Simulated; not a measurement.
# Magnetic state of hypothetical InNi3Bi from several starts

A self-consistent run ends on one state, which hangs on the start. Several orders of hypothetical InNi3Bi are therefore started and their energies compared.

Program: an electronic-structure code. Level of theory: LDA; plane-wave spin-polarised DFT, collinear, default PAW files, relaxation of atoms and cell. Results are calculated unless marked as measured.

This is a report of a sequence of runs, with most program output left out.

## Step 1: Starting point

It takes space group Pm-3m (No. 221, cubic). Conventional cell: a = 4.056 Å, b = 4.056 Å, c = 4.056 Å, α = 90.00°, β = 90.00°, γ = 90.00°. In has 12 Ni at 2.87 Å nearest. Nearest to Ni lie 2 Bi at 2.03 Å and 8 Ni at 2.87 Å and 4 In at 2.87 Å. Bi has 6 Ni at 2.03 Å nearest. invented: InCo3N (Pm-3m) with Ni for Co, Bi for N. Farther neighbours are not listed.

## Step 2: Coarse relaxation

Lattice and positions are set free, within the symmetry that the program keeps.

File input.yaml:

```yaml
crystal:
  lattice:
    - [4.055649, 0.0, 0.0]
    - [0.0, 4.055649, 0.0]
    - [0.0, 0.0, 4.055649]
  atoms:
    - { symbol: In, position: [0.0, 0.0, 0.0] }
    - { symbol: Ni, position: [0.5, 0.5, 0.0], spin: 1.0 }
    - { symbol: Ni, position: [0.5, 0.0, 0.5], spin: 1.0 }
    - { symbol: Ni, position: [0.0, 0.5, 0.5], spin: 1.0 }
    - { symbol: Bi, position: [0.5, 0.5, 0.5] }
magnetization:
  spin_polarized: true
kpoints:
  mp_grid: { grid: [6, 6, 6] }
hamiltonian:
  xc: lda
scf:
  occupations: { method: fermi_dirac, width: 0.15 }
  lower_state_search: "off"
relax:
  adjacent_minimum: "off"
  f_tol: 0.05
  max_steps: 40
  cell: { stress_tol: 0.5 }
```

Run with:

```sh
$ dft run input.yaml --threads 2 --pin off --max-ram 5120MiB --backend cpu --events-out ev --progress --plain --runs-dir out
```

Run time: 44 s. Hardware: 2 threads of Arm Neoverse V2, shared host; peak memory 0.5 GiB; 85 s of CPU time.

Relaxation path:

| step | energy less that of the first step (eV) | largest force component (eV/Å) | pressure (GPa) | volume (Å³) |
| --- | --- | --- | --- | --- |
| 1 | 0.0000 | 0.0000 | 92.23 | 66.71 |
| 2 | -4.1246 | 0.0000 | 42.64 | 76.95 |
| 3 | -6.0140 | 0.0000 | 13.69 | 88.34 |
| 4 | -6.3382 | 0.0000 | 2.65 | 94.98 |
| 5 | -6.3515 | 0.0000 | -0.28 | 97.00 |
| 6* | -6.5942 | 0.0000 | 4.30 | 97.00 |
| 7 | -6.6487 | 0.0000 | 1.63 | 100.07 |
| 8 | -6.6584 | 0.0000 | 0.16 | 102.03 |
| 9* | -6.6604 | 0.0000 | 0.13 | 102.03 |

Relaxation steps marked * repeat the geometry before them on a plane-wave basis chosen anew for their cell, so energy and pressure can jump there.

The run keeps the 48 symmetry operations that it works with, so distortions that break them were not tested.

| cell as run | before | after | change |
| --- | --- | --- | --- |
| a (Å) | 4.056 | 4.673 | +15.2 % |
| b (Å) | 4.056 | 4.673 | +15.2 % |
| c (Å) | 4.056 | 4.673 | +15.2 % |
| volume (Å³/atom) | 13.34 | 20.41 | +53.0 % |

Final coordinates:

```xyz
5
Lattice="4.6728 0.0000 0.0000 0.0000 4.6728 0.0000 0.0000 0.0000 4.6728" Properties=species:S:1:pos:R:3 pbc="T T T"
In    0.0000    0.0000    0.0000
Ni    2.3364    2.3364    0.0000
Ni    2.3364    0.0000    2.3364
Ni    0.0000    2.3364    2.3364
Bi    2.3364    2.3364    2.3364
```

The relaxation ends with a pressure of 0.13 GPa.

## Step 3: Relaxing the structure

This relaxation starts from the cell in which the run before ended, with a plane-wave basis chosen for that cell.

input.yaml, the sections that differ from step 2:

```yaml
crystal:
  lattice:
    - [4.67280425, 0.0, 0.0]
    - [0.0, 4.67280425, 0.0]
    - [0.0, 0.0, 4.67280425]
  atoms:
    - { symbol: In, position: [0.0, 0.0, 0.0] }
    - { symbol: Ni, position: [0.5, 0.5, 0.0], spin: 1.0 }
    - { symbol: Ni, position: [0.5, 0.0, 0.5], spin: 1.0 }
    - { symbol: Ni, position: [0.0, 0.5, 0.5], spin: 1.0 }
    - { symbol: Bi, position: [0.5, 0.5, 0.5] }
kpoints:
  mp_grid: { grid: [8, 8, 8] }
relax:
  adjacent_minimum: "off"
  f_tol: 0.01
  max_steps: 60
  cell: {}
# magnetization, hamiltonian, scf: as in step 2
```

The job ended after 29 s (2 threads; peak memory 0.57 GiB).

Little changed from the start: no atom moved by 0.005 Å and no cell edge by 0.1 %.

## Step 4: Start 1: ferro +++

The first start has every moment pointing the same way.

input.yaml, the sections that differ from step 3:

```yaml
crystal:
  lattice:
    - [4.67502339, 0.0, 0.0]
    - [0.0, 4.67502339, 0.0]
    - [0.0, 0.0, 4.67502339]
  atoms:
    - { symbol: In, position: [0.0, 0.0, 0.0] }
    - { symbol: Ni, position: [0.5, 0.5, 0.0], spin: 1.0 }
    - { symbol: Ni, position: [0.5, 0.0, 0.5], spin: 1.0 }
    - { symbol: Ni, position: [0.0, 0.5, 0.5], spin: 1.0 }
    - { symbol: Bi, position: [0.5, 0.5, 0.5] }
checkpoint:
  write: ground.run
  compress: false
  write_wavefunctions: false
  write_every: 100000
# magnetization, kpoints, hamiltonian, scf: as in step 3
# relax: removed
```

The job ended after 14 s (2 threads; peak memory 0.55 GiB; 27 s of CPU time).

The site moment vanishes on all atoms.

The run ends non-magnetic by the rule used here (no moment over 0.15 μB; the largest is 0.000).

## Step 5: Run 2 (antiferro q=(0,0,1/2) +−+−+−)

Wavevectors q are in fractions of the reciprocal vectors of the first cell as typed.

Opposed moments come next; the k mesh has the same density, so that energies compare.

This order needs a doubled cell of 10 atoms.

input.yaml, the sections that differ from step 4:

```yaml
crystal:
  lattice:
    - [4.67502339, 0.0, 0.0]
    - [0.0, 4.67502339, 0.0]
    - [0.0, 0.0, 9.35004678]
  atoms:
    - { symbol: In, position: [0.0, 0.0, 0.0] }
    - { symbol: In, position: [0.0, 0.0, 0.5] }
    - { symbol: Ni, position: [0.5, 0.5, 0.0], spin: 1.0 }
    - { symbol: Ni, position: [0.5, 0.5, 0.5], spin: -1.0 }
    - { symbol: Ni, position: [0.5, 0.0, 0.25], spin: 1.0 }
    - { symbol: Ni, position: [0.5, 0.0, 0.75], spin: -1.0 }
    - { symbol: Ni, position: [0.0, 0.5, 0.25], spin: 1.0 }
    - { symbol: Ni, position: [0.0, 0.5, 0.75], spin: -1.0 }
    - { symbol: Bi, position: [0.5, 0.5, 0.25] }
    - { symbol: Bi, position: [0.5, 0.5, 0.75] }
kpoints:
  mp_grid: { grid: [8, 8, 4] }
# magnetization, hamiltonian, scf, checkpoint: as in step 4
```

It took 76 s on 2 threads; peak memory 1.2 GiB; 2.5 min of CPU time.

The site moment vanishes on all atoms.

The run ends non-magnetic by the rule used here (no moment over 0.15 μB; the largest is 0.000).

## Step 6: Outcome

| Quantity | Value |
| --- | --- |
| lowest state found | non-magnetic |
| starts that kept a moment | 0 of 2 |

What this shows: None of the 2 starts keeps a moment, so these runs find no magnetism at this level; orders in larger cells may still exist. The runs' energies spread over under 0.001 meV an atom. Over both relaxations the volume changed by +53.2 %. The shortest Ni–Ni distance went from 2.87 to 3.31 Å.

What this leaves open: Only free energies at a smearing of 0.15 eV are compared; with states at the Fermi level the differences shift at zero width. Only the starts of this study were tried, which is no proof of the ground state: further patterns and wavevectors are not in the ranking. The program's own search for lower states was off in the run that this rests on. The compound is invented; its stability against other structures was not tested.

[Logs and program files are shortened in this print: banners, set-up blocks, solver, clock and traceback lines can be left out without a mark of their own.]

[Logs are printed without paths, hosts, clocks, repeated set-up lines and the standing remarks that a program may print on its own settings, such as how far it seeks lower states.]

[Hosts, paths, dates, database ids (printed as entryN), source tags and the programs' standing remarks are cut or masked in the printed files.]

[Where a cell is said to come from a database of computed structures, the database is the Materials Project.]
